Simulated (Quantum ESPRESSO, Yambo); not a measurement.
# A GW run on TlBr (Pm-3m) in Yambo, with inputs changed

What do changed inputs do to GW on TlBr (Pm-3m)?

Program: Yambo 5.3.0. Level of theory: PBE and many-body steps on it, plane waves. Results are calculated unless marked as measured.

### 1. The structure

It takes space group Pm-3m (No. 221, cubic). Conventional cell: a = 3.980 Å, b = 3.980 Å, c = 3.980 Å, α = 90.00°, β = 90.00°, γ = 90.00°. Nearest to Tl lie 8 Br at 3.45 Å. Nearest to Br lie 8 Tl at 3.45 Å. Farther neighbours and most contacts between anions are not listed.

As a file:

```xyz
2
Lattice="3.9800 0.0000 0.0000 0.0000 3.9800 0.0000 0.0000 0.0000 3.9800" Properties=species:S:1:pos:R:3 pbc="T T T"
Tl    0.0000    0.0000    0.0000
Br    1.9900    1.9900    1.9900
```

The cell and positions come from the Crystallography Open Database and are kept as given unless a step says otherwise. Spin-orbit coupling is left out unless a step names it.

### 2. Base

This step: Yambo 5.3.0; G0W0 on PBE, plane waves, norm-conserving pseudopotentials.

Now the one-shot GW correction: screening in the RPA, then the self-energy of the levels asked for.

Input file gw2.in:

```
HF_and_locXC
gw0
dyson
ppa
em1d
rim_cut
RandQpts= 1000000
RandGvec= 1 RL
EXXRLvcs= 76 Ry
VXCRLvcs= 304 Ry
Chimod= "HARTREE"
% BndsRnXp
 1 | 184 |
%
NGsBlkXp= 15.5 Ry
% LongDrXp
 1 | 1 | 1 |
%
% GbndRnge
 1 | 184 |
%
DysSolver= "n"
ExtendOut
PPAPntXp= 27.21138 eV
% QPkrange
 3 | 3 | 18 | 21 |
 1 | 1 | 18 | 21 |
%
```

Launch:

```
OMP_NUM_THREADS=1 mpirun -n 8 yambo -F gw2.in -J gw2 -C gw2 > gw2.log
```

The log of the run:

```text
 Yambo, version 5.3.0

 [02] CORE Variables Setup
 =========================

  [... cell, symmetries and grids as in the set-up ...]

  [02.05] Energies & Occupations
  ==============================

  [X] === General ===
  [X] Electronic Temperature                        :  0.000000  0.000000 [eV K]
  [X] Bosonic    Temperature                        :  0.000000  0.000000 [eV K]
  [X] Finite Temperature mode                       : no
  [X] El. density                                   :  0.60275E+24 [cm-3]
  [X] Fermi Level                                   :  7.529347 [eV]

  [X] === Gaps and Widths ===
  [X] Conduction Band Min                           :  1.864470 [eV]
  [X] Valence Band Max                              :  0.000000 [eV]
  [X] Filled Bands                                  :  19
  [X] Empty Bands                                   :    20   423
  [X] Direct Gap                                    :  1.864470 [eV]
  [X] Direct Gap localized at k                     :  3
  [X] Indirect Gap                                  :  1.864470 [eV]
  [X] Indirect Gap between kpts                     :  3  3
  [X] Last valence band width                       :  1.916832 [eV]
  [X] 1st conduction band width                     :  5.155642 [eV]

 [03] Transferred momenta grid and indexing
 ==========================================

 IBZ Q-points                                      :  10
 BZ  Q-points                                      :   64

 K/Q-points units:
 rlu = crystal or reduced units; cc = cartesian coordinates; iku = interal k-units

 Q [ 1]         [rlu]:  0.000000  0.000000  0.000000
 Q [ 2]         [rlu]:  0.000000  0.000000  0.250000
 Q [ 3]         [rlu]:  0.000000  0.000000 -0.500000
 Q [ 4]         [rlu]:  0.000000  0.250000  0.250000
 Q [ 5]         [rlu]:  0.000000  0.250000 -0.500000
 Q [ 6]         [rlu]:  0.000000 -0.500000 -0.500000
 Q [ 7]         [rlu]:  0.250000  0.250000  0.250000
 Q [ 8]         [rlu]:  0.250000  0.250000 -0.500000
 Q [ 9]         [rlu]:  0.250000 -0.500000 -0.500000
 Q [10]         [rlu]: -0.500000 -0.500000 -0.500000

 [04] Coloumb potential Random Integration (RIM)
 ===============================================

  [04.01] RIM initialization
  ==========================

  * Diagonal components only detected *

  8 x (sBL volume)        :  0.072879 [a.u.]
  sBZ random points       :  1000000
  Points outside the sBZ  :   7992674
  RL volume               :  0.583034 [a.u.]
  Integrated volume       :  0.583568 [a.u.]

  [04.02] RIM integrals
  =====================

  Gamma point sphere radius             :  0.075768 [a.u.]
  Points outside the sphere             :   799758
  [Int_sBZ(q=0) 1/q^2]*(Vol_sBZ)^(-1/3) =:  7.677921
                                 should be <:  7.795600

  Summary of Coulomb integrals for non-metallic bands |Q|[au] RIM/Bare

  Q [1] 0.100000E-4 0.984904 * Q [2] 0.208852 1.050352
  Q [4] 0.295361 1.048056 * Q [7] 0.361742 1.034451
  Q [3] 0.417703 1.019613 * Q [5] 0.467007 1.017752
  Q [8] 0.511580 1.015471 * Q [6] 0.590722 1.012155
  Q [9] 0.626555 1.010963 * Q [10] 0.723483 1.008585

 [WARNING] [Xp] User bands 1-184 break level degeneracy

 [05] Dipoles
 ============

  [05.01] Setup: observables and procedures
  =========================================

 [06] Dynamic Dielectric Matrix (PPA)
 ====================================

 [SLK-Inversion]  Pools        :  2
 [SLK-Inversion]  BLACS grid   :  2  2

 [WR./gw2//ndb.pp]---------------------------------------------------------------
  Brillouin Zone Q/K grids (IBZ/BZ)                :   10   64   10   64
  RL vectors                                       :   6031 [WF]
  Coulomb cutoff potential                         : none
  Electronic Temperature                           :  0.000000 [K]
  Bosonic    Temperature                           :  0.000000 [K]
  PPA    diel. fun.  energies                      : Perdew, Burke & Ernzerhof(X)+Perdew, Burke & Ernzerhof(C)
  wavefunctions                                    : Perdew, Burke & Ernzerhof(X)+Perdew, Burke & Ernzerhof(C)
  Global Gauge                                     : length
  X matrix size                                    :   485
  X band range                                     :    1  184
  X e/h energy range                               : -1.000000 -1.000000 [eV]
  X Time ordering                                  : R
  X Hxc Kernel                                     : HARTREE
  X Drude frequency                                :  0.000000  0.000000
  X poles                                          :  100.0000 [o/o]
  RL vectors in the sum                            :   6031
  [r,Vnl] included                                 : yes
  Field direction                                  :  0.577350E-5  0.577350E-5  0.577350E-5
  BZ energy Double Grid                            : no
  BZ energy DbGd points                            : 0
  BZ Q point size factor                           : -1.000000
  X Optical Averaged directions                    : none

 [07] Local Exchange-Correlation + Non-Local Fock
 ================================================

 [VXC] Plane waves :   38089
 [EXS] Plane waves :   4801

 QP @ state[ 1 ] K range:  1  1
 QP @ state[ 1 ] b range:  18  21
 QP @ state[ 2 ] K range:  3  3
 QP @ state[ 2 ] b range:  18  21

 [xc] Functional : Perdew, Burke & Ernzerhof(X)+Perdew, Burke & Ernzerhof(C)
 [xc] LIBXC used to calculate xc functional
  PP Number of Atomic Species                      :  2
  NLCC RL compoments                               :   38089
  PP Number of Atomic Species                      :  2
  NLCC RL compoments                               :   38089

 [xc] E_xc :  -27.31938 [Ha]
      E_xc :  -54.63876 [Ry]

  Local XC kind (lXC) : Perdew, Burke & Ernzerhof(X)+Perdew, Burke & Ernzerhof(C)
  Non-Local XC kind (nlXC) : Hartree-Fock

  Corrections @ K [1] :  [eV]
 <18|nlXC|18> = -18.77180  0.46180E-17 <18|lXC|18> = -13.88547  0.23602E-16
 <19|nlXC|19> = -18.77189 -0.12616E-16 <19|lXC|19> = -13.88547  0.47204E-16
 <20|nlXC|20> = -4.239407 -0.71376E-18 <20|lXC|20> = -8.545528  0.000000
 <21|nlXC|21> = -4.239407  0.17141E-17 <21|lXC|21> = -8.545528  0.28323E-15

  Corrections @ K [3] :  [eV]
 <18|nlXC|18> = -19.69449 -0.46031E-17 <18|lXC|18> = -14.77905  0.37763E-15
 <19|nlXC|19> = -18.25607  0.29624E-17 <19|lXC|19> = -14.94127  0.14161E-15
 <20|nlXC|20> = -6.219972 -0.30024E-17 <20|lXC|20> = -9.447301 -0.94408E-16
 <21|nlXC|21> = -5.552751  0.30155E-18 <21|lXC|21> = -10.01644  0.94408E-16

 [08] Dyson equation: Newton solver
 ==================================

  [08.01] G0W0 (W PPA)
  ====================

  [  GW  ] Bands range     :    1  184
  [GW/PPA] G damping       :  0.100000 [eV]

  QP @ state[ 1 ] K range:  1  1
  QP @ state[ 1 ] b range:  18  21
  QP @ state[ 2 ] K range:  3  3
  QP @ state[ 2 ] b range:  18  21

   Sc/G bands                                       :    1  184
   Sc/G damping                                     :  0.100000 ev
   Sc bands terminator                              : no
   Sx RL components                                 :   4801

   QP @ state[ 1 ] K range                          :  1  1
   QP @ state[ 1 ] b range                          :  18  21
   QP @ state[ 2 ] K range                          :  3  3
   QP @ state[ 2 ] b range                          :  18  21
   GF energies kind                                 : Perdew, Burke & Ernzerhof(X)+Perdew, Burke & Ernzerhof(C)
   GF WF`s kind                                     : Perdew, Burke & Ernzerhof(X)+Perdew, Burke & Ernzerhof(C)
   Xs energies kind                                 : Perdew, Burke & Ernzerhof(X)+Perdew, Burke & Ernzerhof(C)
   Xs WF`s kind                                     : Perdew, Burke & Ernzerhof(X)+Perdew, Burke & Ernzerhof(C)

 [11] Game Over & Game summary
```

Wall time 4.1 min (8 MPI ranks of Arm Neoverse V2, shared host); peak memory 3.8 GiB; 33 min of CPU time.

Numbers from this step:

```
G0W0 gap on the points computed              : 3.472 eV
starting gap on the mesh                     : 1.864 eV
k of the valence top                         : 0, 0, -0.5
k of the conduction bottom                   : 0, 0, -0.5
least direct G0W0 gap on the computed points : 3.472 eV
Z at the valence top                         : 0.8086
Z at the conduction bottom                   : 0.8330
```

The gap on the mesh goes from 1.86 eV to 3.47 eV, a correction of +1.61 eV.

### 3. Damping of G

gw6.in, as its differences from gw2.in of step 2:

```diff
@@ -28 +28,2 @@
 %
+GDamping= 0.5 eV
```

Launch:

```
OMP_NUM_THREADS=1 mpirun -n 8 yambo -F gw6.in -J gw6,gw2_W -C gw6 > gw6.log
```

The log of the run:

```text
 Yambo, version 5.3.0

 [02] CORE Variables Setup
 =========================

  [... cell, symmetries and grids as in the set-up ...]

  [02.05] Energies & Occupations
  ==============================

  [X] === General ===
  [X] Electronic Temperature                        :  0.000000  0.000000 [eV K]
  [X] Bosonic    Temperature                        :  0.000000  0.000000 [eV K]
  [X] Finite Temperature mode                       : no
  [X] El. density                                   :  0.60275E+24 [cm-3]
  [X] Fermi Level                                   :  7.529347 [eV]

  [X] === Gaps and Widths ===
  [X] Conduction Band Min                           :  1.864470 [eV]
  [X] Valence Band Max                              :  0.000000 [eV]
  [X] Filled Bands                                  :  19
  [X] Empty Bands                                   :    20   423
  [X] Direct Gap                                    :  1.864470 [eV]
  [X] Direct Gap localized at k                     :  3
  [X] Indirect Gap                                  :  1.864470 [eV]
  [X] Indirect Gap between kpts                     :  3  3
  [X] Last valence band width                       :  1.916832 [eV]
  [X] 1st conduction band width                     :  5.155642 [eV]

 [03] Transferred momenta grid and indexing
 ==========================================

 IBZ Q-points                                      :  10
 BZ  Q-points                                      :   64

 K/Q-points units:
 rlu = crystal or reduced units; cc = cartesian coordinates; iku = interal k-units

 Q [ 1]         [rlu]:  0.000000  0.000000  0.000000
 Q [ 2]         [rlu]:  0.000000  0.000000  0.250000
 Q [ 3]         [rlu]:  0.000000  0.000000 -0.500000
[...]
Q [ 8]         [rlu]:  0.250000  0.250000 -0.500000
 Q [ 9]         [rlu]:  0.250000 -0.500000 -0.500000
 Q [10]         [rlu]: -0.500000 -0.500000 -0.500000

 [04] Coloumb potential Random Integration (RIM)
 ===============================================

 Summary of Coulomb integrals for non-metallic bands |Q|[au] RIM/Bare

 Q [1] 0.100000E-4 0.984904 * Q [2] 0.208852 1.050352
 Q [4] 0.295361 1.048056 * Q [7] 0.361742 1.034451
 Q [3] 0.417703 1.019613 * Q [5] 0.467007 1.017752
 Q [8] 0.511580 1.015471 * Q [6] 0.590722 1.012155
 Q [9] 0.626555 1.010963 * Q [10] 0.723483 1.008585

 [WARNING] [Xp] User bands 1-184 break level degeneracy

 [05] Dipoles
 ============

  [05.01] Setup: observables and procedures
  =========================================

 [06] Dynamic Dielectric Matrix (PPA)
 ====================================

   Sc/G bands                                       :    1  184
   Sc/G damping                                     :  0.500000 ev
   Sc bands terminator                              : no
   Sx RL components                                 :   4801

   QP @ state[ 1 ] K range                          :  1  1
   QP @ state[ 1 ] b range                          :  18  21
   QP @ state[ 2 ] K range                          :  3  3
   QP @ state[ 2 ] b range                          :  18  21
   GF energies kind                                 : Perdew, Burke & Ernzerhof(X)+Perdew, Burke & Ernzerhof(C)
   GF WF`s kind                                     : Perdew, Burke & Ernzerhof(X)+Perdew, Burke & Ernzerhof(C)
   Xs energies kind                                 : Perdew, Burke & Ernzerhof(X)+Perdew, Burke & Ernzerhof(C)
   Xs WF`s kind                                     : Perdew, Burke & Ernzerhof(X)+Perdew, Burke & Ernzerhof(C)

 [11] Game Over & Game summary
```

Run time: 84 s. Hardware: 8 MPI ranks; peak memory 3.7 GiB; 11 min of CPU time.

This step gave:

- G0W0 gap on the points computed: 3.474 eV
- starting gap on the mesh: 1.864 eV
- k of the valence top: 0, 0, -0.5
- k of the conduction bottom: 0, 0, -0.5
- least direct G0W0 gap on the computed points: 3.474 eV
- Z at the valence top: 0.8087
- Z at the conduction bottom: 0.8331

Against G0W0 in Yambo (4×4×4 mesh, 184 bands, screening to 210.9 eV, Godby-Needs plasmon pole), the gap moves by +0.002 eV.

### 4. Core charge in Vxc

gw7.in, as its differences from gw6.in of step 3:

```diff
@@ -28,2 +28,2 @@
 %
-GDamping= 0.5 eV
+UseNLCC
```

Launch:

```
OMP_NUM_THREADS=1 mpirun -n 8 yambo -F gw7.in -J gw7,gw2_W -C gw7 > gw7.log
```

The log of the run:

```text
 Yambo, version 5.3.0

 [02] CORE Variables Setup
 =========================

  [... cell, symmetries and grids as in the set-up ...]

  [02.05] Energies & Occupations
  ==============================

  [X] === General ===
  [X] Electronic Temperature                        :  0.000000  0.000000 [eV K]
  [X] Bosonic    Temperature                        :  0.000000  0.000000 [eV K]
  [X] Finite Temperature mode                       : no
  [X] El. density                                   :  0.60275E+24 [cm-3]
[...]
QP @ state[ 1 ] b range                          :  18  21
   QP @ state[ 2 ] K range                          :  3  3
   QP @ state[ 2 ] b range                          :  18  21
   GF energies kind                                 : Perdew, Burke & Ernzerhof(X)+Perdew, Burke & Ernzerhof(C)
   GF WF`s kind                                     : Perdew, Burke & Ernzerhof(X)+Perdew, Burke & Ernzerhof(C)
   Xs energies kind                                 : Perdew, Burke & Ernzerhof(X)+Perdew, Burke & Ernzerhof(C)
   Xs WF`s kind                                     : Perdew, Burke & Ernzerhof(X)+Perdew, Burke & Ernzerhof(C)

 [11] Game Over & Game summary
```

Run time: 83 s. Hardware: 8 MPI ranks; peak memory 3.7 GiB.

Numbers from this step:

| Property | Result |
| --- | --- |
| G0W0 gap on the points computed | 3.328 eV |
| starting gap on the mesh | 1.864 eV |
| k of the valence top | 0, 0, -0.5 |
| k of the conduction bottom | 0, 0, -0.5 |
| least direct G0W0 gap on the computed points | 3.328 eV |

Against G0W0 in Yambo (4×4×4 mesh, 184 bands, screening to 210.9 eV, Godby-Needs plasmon pole), the gap moves by −0.144 eV.

### 5. Exchange cutoff of one rydberg

gw8.in, as its differences from gw7.in of step 4:

```diff
@@ -8,3 +8,3 @@
 RandGvec= 1 RL
-EXXRLvcs= 76 Ry
+EXXRLvcs= 1 Ry
 VXCRLvcs= 304 Ry
@@ -28,2 +28 @@
 %
-UseNLCC
```

Launch:

```
OMP_NUM_THREADS=1 mpirun -n 8 yambo -F gw8.in -J gw8,gw2_W -C gw8 > gw8.log
```

The log of the run:

```text
 Yambo, version 5.3.0

 [02] CORE Variables Setup
 =========================

  [... cell, symmetries and grids as in the set-up ...]

  [02.05] Energies & Occupations
  ==============================

  [X] === General ===
  [X] Electronic Temperature                        :  0.000000  0.000000 [eV K]
  [X] Bosonic    Temperature                        :  0.000000  0.000000 [eV K]
  [X] Finite Temperature mode                       : no
  [X] El. density                                   :  0.60275E+24 [cm-3]
  [X] Fermi Level                                   :  7.529347 [eV]

  [X] === Gaps and Widths ===
  [X] Conduction Band Min                           :  1.864470 [eV]
  [X] Valence Band Max                              :  0.000000 [eV]
  [X] Filled Bands                                  :  19
  [X] Empty Bands                                   :    20   423
  [X] Direct Gap                                    :  1.864470 [eV]
  [X] Direct Gap localized at k                     :  3
  [X] Indirect Gap                                  :  1.864470 [eV]
  [X] Indirect Gap between kpts                     :  3  3
  [X] Last valence band width                       :  1.916832 [eV]
  [X] 1st conduction band width                     :  5.155642 [eV]

 [03] Transferred momenta grid and indexing
 ==========================================

 IBZ Q-points                                      :  10
 BZ  Q-points                                      :   64

 K/Q-points units:
 rlu = crystal or reduced units; cc = cartesian coordinates; iku = interal k-units

 Q [ 1]         [rlu]:  0.000000  0.000000  0.000000
 Q [ 2]         [rlu]:  0.000000  0.000000  0.250000
 Q [ 3]         [rlu]:  0.000000  0.000000 -0.500000
[...]
Q [ 8]         [rlu]:  0.250000  0.250000 -0.500000
 Q [ 9]         [rlu]:  0.250000 -0.500000 -0.500000
 Q [10]         [rlu]: -0.500000 -0.500000 -0.500000

 [04] Coloumb potential Random Integration (RIM)
 ===============================================

 Summary of Coulomb integrals for non-metallic bands |Q|[au] RIM/Bare

 Q [1] 0.100000E-4 0.984904 * Q [2] 0.208852 1.050352
 Q [4] 0.295361 1.048056 * Q [7] 0.361742 1.034451
 Q [3] 0.417703 1.019613 * Q [5] 0.467007 1.017752
 Q [8] 0.511580 1.015471 * Q [6] 0.590722 1.012155
 Q [9] 0.626555 1.010963 * Q [10] 0.723483 1.008585

 [WARNING] [Xp] User bands 1-184 break level degeneracy

 [05] Dipoles
 ============

  [05.01] Setup: observables and procedures
  =========================================

 [06] Dynamic Dielectric Matrix (PPA)
 ====================================

   Sc/G bands                                       :    1  184
   Sc/G damping                                     :  0.100000 ev
   Sc bands terminator                              : no
   Sx RL components                                 :  19

   QP @ state[ 1 ] K range                          :  1  1
   QP @ state[ 1 ] b range                          :  18  21
   QP @ state[ 2 ] K range                          :  3  3
   QP @ state[ 2 ] b range                          :  18  21
   GF energies kind                                 : Perdew, Burke & Ernzerhof(X)+Perdew, Burke & Ernzerhof(C)
   GF WF`s kind                                     : Perdew, Burke & Ernzerhof(X)+Perdew, Burke & Ernzerhof(C)
   Xs energies kind                                 : Perdew, Burke & Ernzerhof(X)+Perdew, Burke & Ernzerhof(C)
   Xs WF`s kind                                     : Perdew, Burke & Ernzerhof(X)+Perdew, Burke & Ernzerhof(C)

 [11] Game Over & Game summary
```

Elapsed: 82 s, on 8 MPI ranks; peak memory 3.7 GiB; 11 min of CPU time.

The run ended normally, though the input holds a fault or crude settings.

The fault put into this input: exchange cutoff of one rydberg. It printed a gap of 0.84 eV, an artefact of the input.

### 6. Side by side

Times are wall times on 8 MPI ranks of Arm Neoverse V2, shared host, good to a factor of about two.

```tsv
run	mesh	bands	screening cutoff (eV)	DFT gap (eV)	gap on the mesh (eV)	direct (eV)	time
base	4×4×4	184	210.9	1.864	3.472	3.472	4.1 min
damping of G	4×4×4	184	210.9	1.864	3.474	3.474	84 s
core charge in Vxc	4×4×4	184	210.9	1.864	3.328	3.328	83 s
```

### 7. What came out

```json
{
  "base": "3.472 eV",
  "damping of G": "3.474 eV",
  "core charge in Vxc": "3.328 eV",
  "known limits": "not at the basis limit; no spin-orbit coupling; coarse k mesh"
}
```

In words: Damping of G: +0.002 eV against base (keys changed: GDamping). Core charge in Vxc: −0.144 eV against base (keys changed: UseNLCC). Bands and cutoff are finite, so the gap is not at the basis limit. The miss can reach some tenths of an eV and take either sign; the mesh is an error of its own. In the G0W0 runs levels were corrected at 2 k points alone, so a gap called «on the mesh» is the least over those, and an edge elsewhere would be missed. The 4×4×4 mesh is coarse for this cell, which bears on the long-range parts of exchange and screening. Where an edge is built on 6p states of lead, bismuth or thallium, scalar-relativistic gaps usually stand too wide, by a few tenths to over one eV. The many-body steps are scalar-relativistic: spin-orbit coupling is not in them.

[Paths, hosts, dates, memory and timing lines, banners, echoed tables and standing remarks are left out of the program output.]

[Logs are printed without paths, hosts, clocks, repeated set-up lines and the standing remarks that a program may print on its own settings, such as how far it seeks lower states.]

[Runs of the session that timed out or met a known fault of the program may be left out.]

[Hosts, paths, dates, database ids (printed as entryN), source tags and the programs' standing remarks are cut or masked in the printed files.]

[This study's Quantum ESPRESSO runs used version 7.5.]
